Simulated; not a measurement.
**H_i (bond centre, by P) in BP (F-43m): charge-transition levels and formation energies**

Aim: at which Fermi levels does H_i (bond centre, by P) in BP (F-43m) change its charge? The model is a cell of 54 host atoms with 1 H put in.

Main program and level: unnamed code; place-levels on HSE06 runs: charge-transition levels and formation energies with image-charge correction and potential alignment at the atomic sites; PAW set soft_1.

In doubt: a hybrid run on one k-point (in some of the runs), which bears on gaps, levels and energies.

**1. The starting structure**

The cell holds 55 atoms: 27 B, 27 P and 1 H. Its edges and angles: a = 9.623 Å, b = 9.623 Å, c = 9.623 Å, α = 60.0°, β = 60.0°, γ = 60.0°. It derives from BP (space group F-43m). Nearest the centre at fractional (0.292, 0.625, 0.625): H55 at 0.00 Å, B35 at 0.98 Å, P10 at 0.98 Å, P28 at 2.47 Å, P16 at 2.47 Å, P12 at 2.47 Å, B29 at 2.47 Å, B33 at 2.47 Å.

Coordinates:

```xyz
55
Lattice="0.0000 6.8046 6.8046 6.8046 0.0000 6.8046 6.8046 6.8046 0.0000" Properties=species:S:1:pos:R:3 pbc="T T T"
B     0.0000    0.0000    0.0000
P     3.4023    3.4023    3.4023
B     2.2682    2.2682    0.0000
P     5.6705    5.6705    3.4023
B     4.5364    4.5364    0.0000
P     7.9386    7.9386    3.4023
B     2.2682    0.0000    2.2682
P     5.6705    3.4023    5.6705
B     4.5364    2.2682    2.2682
P     7.9386    5.6705    5.6705
B     6.8046    4.5364    2.2682
P    10.2068    7.9386    5.6705
B     4.5364    0.0000    4.5364
P     7.9386    3.4023    7.9386
B     6.8046    2.2682    4.5364
P    10.2068    5.6705    7.9386
B     9.0727    4.5364    4.5364
P    12.4750    7.9386    7.9386
B     0.0000    2.2682    2.2682
P     3.4023    5.6705    5.6705
B     2.2682    4.5364    2.2682
P     5.6705    7.9386    5.6705
B     4.5364    6.8046    2.2682
P     7.9386   10.2068    5.6705
B     2.2682    2.2682    4.5364
P     5.6705    5.6705    7.9386
B     4.5364    4.5364    4.5364
P     7.9386    7.9386    7.9386
B     6.8046    6.8046    4.5364
P    10.2068   10.2068    7.9386
B     4.5364    2.2682    6.8046
P     7.9386    5.6705   10.2068
B     6.8046    4.5364    6.8046
P    10.2068    7.9386   10.2068
B     9.0727    6.8046    6.8046
P    12.4750   10.2068   10.2068
B     0.0000    4.5364    4.5364
P     3.4023    7.9386    7.9386
B     2.2682    6.8046    4.5364
P     5.6705   10.2068    7.9386
B     4.5364    9.0727    4.5364
P     7.9386   12.4750    7.9386
B     2.2682    4.5364    6.8046
P     5.6705    7.9386   10.2068
B     4.5364    6.8046    6.8046
P     7.9386   10.2068   10.2068
B     6.8046    9.0727    6.8046
P    10.2068   12.4750   10.2068
B     4.5364    4.5364    9.0727
P     7.9386    7.9386   12.4750
B     6.8046    6.8046    9.0727
P    10.2068   10.2068   12.4750
B     9.0727    9.0727    9.0727
P    12.4750   12.4750   12.4750
H     8.5057    6.2375    6.2375
```

The host's dielectric constants go in as inputs: 9.31 for the electrons alone, 9.42 with the ions, computed on the host (DFPT, PBEsol, on the r2SCAN cell), and a cell off the functional's own equilibrium shifts the ionic part.

The cell's shortest repeat is 9.6 Å.

**2. Charge states**

A transition level is the Fermi level at which two charge states cost the same, so each charge needs its own total energy, at its own relaxed structure.

Random displacements of about 0.05 Å break the site symmetry at the start, so that the relaxation can reach a distorted minimum if there is one. Forces are taken on a 2×2×2 shifted mesh. The cell holds 1 electron more than the neutral one, with a uniform background that keeps it neutral on the whole.

One of the inputs; charge, spin and start change from state to state.

qm1.relax/input.yaml

```yaml
crystal:
  lattice:
    - [0.0, 2.26818541, 2.26818541]
    - [2.26818541, 0.0, 2.26818541]
    - [2.26818541, 2.26818541, 0.0]
  atoms:
    - { symbol: B, position: [0.0, 0.0, 0.0] }
    - { symbol: P, position: [0.75, 0.75, 0.75] }
  supercell: [3, 3, 3]
  defects: [{ interstitial: { symbol: H, position: [0.291667, 0.625, 0.625] } }]
total_charge: -1
basis:
  ecutwfc: 500
  xc_grid: 2
hamiltonian:
  xc: r2scan
  pseudopotentials: { kind: paw, paw: { folder: soft_1 } }
kpoints:
  mp_grid: { grid: [2, 2, 2], shift: [0.5, 0.5, 0.5] }
scf:
  occupations: { method: fixed }
  max_iter: 80
output:
  forces: true
  charged_corrections:
    epsilon: 9.31
    static_epsilon: 9.42
    defect_position: [0.291667, 0.625, 0.625]
relax:
  f_tol: 0.02
  max_steps: 60
  random_displacement: { amplitude: 0.05, seed: 5827 }
checkpoint:
  write: "../qm1.relax.run"
  compress: false
  write_wavefunctions: true
  write_every: 100000
```

Launch:

```
dft run input.yaml --threads 4 --pin off --max-ram 14131MiB --backend cpu --events-out ev --progress --plain --runs-dir out
```

Exact exchange opens the gap and lessens the self-interaction that spreads bound carriers; this run is a single point that starts from the saved hybrid relaxation.

The run of this state that the levels use, under HSE06:

qm1.hyb/input.yaml

```yaml
crystal:
  checkpoint: "../qm1.hrelax.run"
  host: checkpoint
total_charge: -1
basis:
  ecutwfc: 420
  xc_grid: 2
hamiltonian:
  xc: hse06
  pseudopotentials: { kind: paw, paw: { folder: soft_1 } }
kpoints:
  mp_grid: { grid: [2, 2, 2], shift: [0.5, 0.5, 0.5] }
scf:
  occupations: { method: fixed }
  max_iter: 80
output:
  forces: true
  charged_corrections:
    epsilon: 9.31
    static_epsilon: 9.42
    defect_position: [0.291667, 0.625, 0.625]
  eigenvalues: true
  eigenstates: { localisation: true }
  populations: true
checkpoint:
  read: "../qm1.hrelax.run"
  write: "../qm1.hyb.run"
  compress: false
  write_wavefunctions: false
  write_every: 100000
```

Relaxations under r2SCAN at a 2×2×2 shifted mesh; times on 4 threads of Arm Neoverse V1, shared host:

| charge | moment (μB) | occupations | outcome | steps | largest displacement against the far atoms (Å) | time |
| --- | --- | --- | --- | --- | --- | --- |
| −1 | 0 | fixed | converged | 9 | 0.68 | 3.4 min |
| 0 | 1 | fixed | converged | 9 | 0.49 | 9.1 min |
| +1 | 0 | fixed | converged | 14 | 0.54 | 4.8 min |

Relaxations under HSE06 at one point at (¼, ¼, ¼); times on 4 threads of Arm Neoverse V1, shared host:

| charge | moment (μB) | occupations | outcome | steps | largest displacement against the far atoms (Å) | time |
| --- | --- | --- | --- | --- | --- | --- |
| −1 | 0 | fixed | converged | 5 | 0.78 | 5.1 min |
| 0 | 1 | fixed | converged | 5 | 0.53 | 11 min |
| +1 | 0 | fixed | converged | 3 | 0.55 | 3.1 min |

Single points under HSE06 at a 2×2×2 shifted mesh; times on 4 threads of Arm Neoverse V1, shared host:

| charge | moment (μB) | occupations | outcome | time |
| --- | --- | --- | --- | --- |
| −1 | 0 | fixed | converged | 3.6 min |
| 0 | 1 | fixed | converged | 14 min |
| +1 | 0 | fixed | converged | 6.3 min |

Distances (Å) from H55 to the nearest atoms after relaxation with HSE06:

| charge | moment (μB) | 1. | 2. | 3. | 4. | 5. | 6. |
| --- | --- | --- | --- | --- | --- | --- | --- |
| −1 | 0 | B 1.17 | P 1.80 | P 2.47 | P 2.47 | P 2.47 | B 2.57 |
| 0 | 1 | B 1.22 | P 1.59 | P 2.47 | P 2.47 | P 2.47 | B 2.58 |
| +1 | 0 | B 1.29 | P 1.49 | P 2.12 | B 2.45 | B 2.47 | P 2.69 |

**3. Levels against the band edges, HSE06**

A charged cell interacts with its images and the background, and its potential has another zero than the host's. place-levels removes the first by a point-charge model, screened by the static dielectric constant since the ions have relaxed around the charge, and the second by comparing potentials at atoms far from the defect.

The host is a run of the defect-free crystal in the same cutoffs, grids and k-points, so that basis and sampling errors cancel in part in the differences. The host is run in a cell of 2 atoms on a matching mesh. Its band edges are searched through the zone by a band path, so the gap is smaller than, or equal to, that on the mesh. Chemical potentials are energies per atom of H (H2 molecule), run with the same functional and cutoff.

levels.hyb.yaml

```yaml
host:
  run: host.hyb.run
states: [qm1.hyb.run, q0_M1.hyb.run, qp1.hyb.run]
geometry_from:
  qm1.hyb.run: qm1.hrelax.run
  q0_M1.hyb.run: q0_M1.hrelax.run
  qp1.hyb.run: qp1.hrelax.run
  host.hyb.run: host.hrelax.run
chemical_potentials:
  H:
    energy: -15.897342
    dataset: "<sha256 of the dataset>"
```

Launch:

```
dft place-levels levels.hyb.yaml -- --threads 4 --pin off --max-ram 14131MiB
```

Numbers of over 12 decimals in the logs are rounded to 6 here.

The log of the run:

```text
[... repeated set-up lines and file paths are left out, and long positions are rounded to six places ...]
(+1/0) 1.027 eV above the valence edge, 0.839 eV under the conduction edge
(0/-1) 1.822 eV above the valence edge, 0.044 eV under the conduction edge
formation energy of charge +1: +1.868 eV with the Fermi level at the valence edge
formation energy of charge 0: +2.896 eV with the Fermi level at the valence edge
formation energy of charge -1: +4.718 eV with the Fermi level at the valence edge
  edges by hse06, gap 1.866 eV; the host is sampled to repeats of 19.25 Å
  the defect's cells are sampled to repeats of 19.25 Å, like sampling
  charge +1: -24677.5832 eV with its correction of +0.288 eV, at epsilon 9.42, aligned at sites: +0.0306 eV, mean over 16 atomic sites at or beyond 4.81 Å from the defect at [0.2917, 0.6250, 0.6250], with +0.000000 for the charge's moments and without [...]
  charge 0: +0.000 eV for its dipole among its images, +0.000 omitted
  charge -1: -24656.8602 eV with its correction of +0.244 eV, at epsilon 9.42, aligned at sites: +0.0136 eV, mean over 16 atomic sites at or beyond 4.81 Å from the defect at [0.2917, 0.6250, 0.6250], with +0.012391 for the charge's moments and without [...]
  of the host: (host) hybrid's levels can ripple along a path where its exchange mesh is coarse, and an extremum then takes the crest, of which none of its warnings tells: converge the edges in the exchange mesh (kpoints.mp_grid)
  of states[2] (qp1.hyb.run): how wide its charge is, is not read beside other atoms or cores, and a band state would take no correction. [...]
  of states[1] (q0_M1.hyb.run): stability_check_not_made; of the run under geometry_from: gap_may_close_across_zone; of the run under geometry_from: stability_check_not_made
  of states[0] (qm1.hyb.run): how wide its charge is, is not read beside other atoms or cores, and a band state would take no correction. [...]
```

Wall time 0.19 s (4 threads of Arm Neoverse V1, shared host).

Levels between the charges placed, in eV above the valence top:

|  | gap (eV) | (+1/0) | (0/−1) |
| --- | --- | --- | --- |
| HSE06 | 1.87 | 1.03 | 1.82 |

Corrections by state:

| charge | moment (μB) | image terms and alignment (eV) | band filling (eV) | ε used | over the lowest of its charge, as the program ranks them, band filling apart (eV) |
| --- | --- | --- | --- | --- | --- |
| +1 | 0.0 | 0.288 | - | 9.42 | 0.000 |
| 0 | 1.0 | 0.000 | - | - | 0.000 |
| −1 | 0.0 | 0.244 | - | 9.42 | 0.000 |

From the program's caveats on the states, each cut to its opening words:

- charge +1, −1: how wide its charge is, is not read beside other atoms or cores, and a band state would take no correction
- charge 0 (1 μB): flagged: stability check not made
- charge −1: the host's ions (past the first shell or, of a walk that freed a part, those that it held) aren't shown at rest: they stand up to 0.080 Å off their sites, 6.93 [...]

The host's formation energy from the elements is -0.509 eV per atom; it sets how far the chemical potentials can move.

Limit set by the element alone; other compounds of these elements are not counted. Chemical potentials from the elements' reference states: B 0.00 eV, P -1.02 eV, H 0.00 eV. Formation energies (B-rich), with the Fermi level at the valence top and at the conduction bottom (gap 1.87 eV):

| charge | at valence top (eV) | at conduction bottom (eV) | correction included (eV) |
| --- | --- | --- | --- |
| +1 | 1.87 | 3.73 | 0.29 |
| 0 | 2.90 | 2.90 | 0.00 |
| −1 | 4.72 | 2.85 | 0.24 |

```csv
Fermi level (eV),lowest formation energy (eV)
0.00,1.87
0.17,2.04
0.34,2.21
0.51,2.38
0.68,2.55
0.85,2.72
1.02,2.89
1.19,2.90
1.36,2.90
1.53,2.90
1.70,2.90
1.87,2.85
```

Limit set by the element alone; other compounds of these elements are not counted. Chemical potentials from the elements' reference states: P 0.00 eV, B -1.02 eV, H 0.00 eV. Formation energies (P-rich), with the Fermi level at the valence top and at the conduction bottom (gap 1.87 eV):

| charge | at valence top (eV) | at conduction bottom (eV) | correction included (eV) |
| --- | --- | --- | --- |
| +1 | 1.87 | 3.73 | 0.29 |
| 0 | 2.90 | 2.90 | 0.00 |
| −1 | 4.72 | 2.85 | 0.24 |

(Fermi level (eV), lowest formation energy (eV)): (0.00, 1.87), (0.17, 2.04), (0.34, 2.21), (0.51, 2.38), (0.68, 2.55), (0.85, 2.72), (1.02, 2.89), (1.19, 2.90), (1.36, 2.90), (1.53, 2.90), (1.70, 2.90), (1.87, 2.85)

**4. Outcome**

```json
{
  "gap of the host": "1.87 eV (HSE06)",
  "level (plus 1/0)": "1.03 eV above the valence top",
  "level (0/minus 1)": "1.82 eV above the valence top",
  "lowest of the charges placed, just above the valence top (0.02 eV)": "+1",
  "lowest of the charges placed, just below the conduction bottom (0.02 eV)": "−1",
  "lowest formation energy at mid-gap of the charges run, B-rich": "2.80 eV",
  "lowest formation energy at mid-gap of the charges run, P-rich": "2.80 eV"
}
```

In words: Of the charges placed (−1, 0 and +1), the lowest changes at 1.03 eV (+1/0) and 1.82 eV (0/−1) above the valence top, in a gap of 1.87 eV. (0/−1) lies nearer to a band edge than the share of the finite-size correction in it (0.24 eV), and that correction holds for a localised charge alone. (0/−1) lies 0.04 eV from a band edge, less than the doubt on such levels. Charges above +1 and below −1 were not placed, so these runs say nothing of levels that involve them. States placed: +1 at 0 μB; 0 at 1 μB; −1 at 0 μB. Other spin states or structures, where not listed, weren't placed. H is taken at its element; compounds, which aren't counted here, bound the chemical potentials and would shift these formation energies. Keep in mind: force components of up to 0.35 eV/Å remain in a run at the final settings.

[Logs are printed without paths, hosts, clocks, repeated set-up lines and the standing remarks that a program may print on its own settings, such as how far it seeks lower states.]

[Hosts, paths, dates, database ids (printed as entryN), source tags and the programs' standing remarks are cut or masked in the printed files.]

[Where a table of states has a column of steps, it counts the stored structures, which are thinned; the runs took as many ionic steps or more.]

[A defect's name tells the site on which it was built; relaxed atoms can leave that site.]

[For some hosts the program warned that the k-mesh of the response run may be too coarse for force constants and the static dielectric constant; such warnings are not shown here.]
